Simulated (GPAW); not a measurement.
# CaCu2S2: what the settings do to the optical spectrum, part 2 of 2

How far do the settings move the optical read-outs of CaCu2S2?

GPAW 26.7.0; DFT, PBE, plane-wave PAW (GPAW data sets), scalar-relativistic, RPA, optical limit.

So far. Step 7 (Scissors of 1.2 eV): ε∞ goes from 8.03 to 6.49, at about the same cost with the bands' step included (this step alone took 44 s, against 44 s). Step 7 (Scissors of 1.2 eV): The most distinct maxima of the Im ε, E ∥ x (base run) lie at 3.59 and 6.93 eV, the highest at 3.59 eV. 

**8. Scissors of 1.6 eV (continued)**

The runs together, line E ∥ x. The Im ε, E ∥ x by photon energy; read off at these points:

```
photon energy (eV)  base run  scissors of 1.6 eV
              0.00         0                   0
              0.50     0.126              0.0239
              1.00     0.858              0.0520
              1.50     0.944              0.0916
              2.00      2.18               0.168
              2.50      4.53               0.572
              3.00      6.59               0.777
              3.50      8.02                1.94
              3.59      8.61                2.17
              4.00      6.66                3.60
              4.50      6.47                6.69
              5.00      5.51                7.48
              5.22      4.73                8.66
              5.50      4.72                7.17
              6.00      5.67                6.52
              6.50      6.63                5.95
              6.93      6.74                4.62
              7.00      6.74                4.65
              7.50      5.07                5.55
              8.00      5.37                6.52
              8.50      4.79                6.78
              9.00      4.48                5.35
              9.50      2.99                5.47
             10.00      2.18                4.98
             10.50      1.97                4.66
             11.00      1.65                3.33
             11.50      1.69                2.31
             12.00      1.64                2.02
             12.50      1.49                1.77
             13.00      1.28                1.71
             13.50      1.07                1.66
```

ε∞ goes from 8.03 to 6.14, at about the same cost with the bands' step included (this step alone took 44 s, against 44 s).

The most distinct maxima of the Im ε, E ∥ x (base run) lie at 3.59 and 6.93 eV, the highest at 3.59 eV. 

**9. Scissors of 2 eV**

The input, df.py:

```python
from gpaw.response.df import DielectricFunction

df = DielectricFunction('full.gpw', frequencies={'type': 'nonlinear', 'domega0': 0.03, 'omega2': 8},
                        ecut=50,
                        eta=0.15,
                        nbands=85,
                        eshift=2.0,
                        txt='df.txt')
for direction in ['x', 'z']:
    df.get_dielectric_function(xc='RPA', direction=direction, filename=f'df_{direction}.csv')
```

The run is started by

```
> OMP_NUM_THREADS=1 python df.py
```

The job ended after 44 s (1 thread of Arm Neoverse V2, shared host; peak memory 0.39 GiB).

Numbers from this step:

* electronic dielectric constant ε∞, mean over x, y and z (by symmetry where fewer were run): 5.844
* main peak of Im epsilon, first axis: 5.613 eV

The runs together, line E ∥ x. Table of Im ε, E ∥ x by photon energy; read off at these points:

```
photon energy (eV)  base run  scissors of 2 eV
             0.000         0                 0
             0.250    0.0543           0.00920
             0.500     0.126            0.0187
             0.750     0.273            0.0287
             1.000     0.858            0.0398
             1.250     0.773            0.0523
             1.500     0.944            0.0671
             1.750      2.16            0.0853
             2.000      2.18             0.109
             2.250      2.90             0.143
             2.500      4.53             0.201
             2.750      5.90             0.338
             3.000      6.59             0.911
             3.250      7.01             0.825
             3.500      8.02             0.990
             3.594      8.62              1.43
             3.750      7.94              2.18
             4.000      6.66              2.21
             4.250      6.62              2.94
             4.500      6.47              4.57
             4.750      6.39              5.95
             5.000      5.51              6.65
             5.250      4.68              7.06
             5.500      4.72              8.08
             5.615      4.77              8.67
             5.750      5.15              8.00
             6.000      5.67              6.73
             6.250      6.16              6.67
             6.500      6.63              6.51
             6.750      6.69              6.43
             6.930      6.74              5.84
             7.000      6.74              5.54
             7.250      6.15              4.71
             7.500      5.07              4.74
             7.750      5.38              5.18
             8.000      5.37              5.71
             8.250      5.11              6.21
             8.500      4.79              6.66
             8.750      4.75              6.73
             8.895      4.62              6.79
             9.000      4.48              6.78
             9.250      3.79              6.20
             9.500      2.99              5.13
             9.750      2.53              5.42
            10.000      2.18              5.41
            10.250      2.05              5.16
            10.500      1.97              4.85
            10.750      1.85              4.81
            11.000      1.65              4.54
            11.250      1.64              3.85
            11.500      1.69              3.05
            11.750      1.65              2.57
            12.000      1.64              2.22
            12.250      1.59              2.09
            12.500      1.49              2.00
            12.750      1.33              1.89
            13.000      1.28              1.68
            13.250      1.22              1.67
            13.500      1.07              1.72
            13.750      1.05              1.68
```

ε∞ goes from 8.03 to 5.84, at about the same cost with the bands' step included (this step alone took 44 s, against 44 s).

**10. Runs side by side**

Times include the step that made the bands; memory is that of the last step alone.

Times are for 1 thread of Arm Neoverse V2, shared host. The runs compared:

```
no.                       run  electronic dielectric constant ε∞, mean over x, y and z (by symmetry where fewer were run)     time  memory (GiB)
  1  dielectric function, RPA                                                                                       8.031  5.7 min          0.39
  2        scissors of 0.4 eV                                                                                       7.404  5.7 min          0.39
  3        scissors of 0.8 eV                                                                                       6.904  5.7 min          0.39
  4        scissors of 1.2 eV                                                                                       6.493  5.7 min          0.39
  5        scissors of 1.6 eV                                                                                       6.144  5.7 min          0.39
  6          scissors of 2 eV                                                                                       5.844  5.7 min          0.39
```

**11. Summary of results**

```yaml
electronic_dielectric_constant_eps_infinity_mean_over_x_y_and_z_by_symmetry_where_fewer_were_run_rpa: 8.03
```

In words: ε∞ moves most in “scissors of 2 eV” (-27 %), “scissors of 1.6 eV” (-23 %) and “scissors of 1.2 eV” (-19 %). On the mesh the gap is 1.09 eV and the least direct gap 1.09 eV. Across the runs of step 10 the electronic dielectric constant ε∞, mean over x, y and z (by symmetry where fewer were run) runs from 5.84 (scissors of 2 eV) to 8.03 (dielectric function, RPA). Excitons and phonon-assisted transitions are missing; PBE gaps are as a rule too small, which pulls the onset down and ε∞ up. In this version of GPAW the matrix elements of the optical limit are incomplete, which can lower ε − 1 by up to a tenth where first-row anions or d states rule, and shift it by more in d metals. In the base run the sum runs over mesh points 0.20 Å⁻¹ apart with no interpolation, so peaks are partly noise of the mesh; over so small a direct gap single mesh points weigh heavily, so ε∞, n and their changes from run to run can be far off.

[Machine, clock and banner lines and Python warnings are left out of the logs.]

[Logs are printed without paths, hosts, clocks, repeated set-up lines and the standing remarks that a program may print on its own settings, such as how far it seeks lower states.]

[Hosts, paths, dates, database ids (printed as entryN), source tags and the programs' standing remarks are cut or masked in the printed files.]
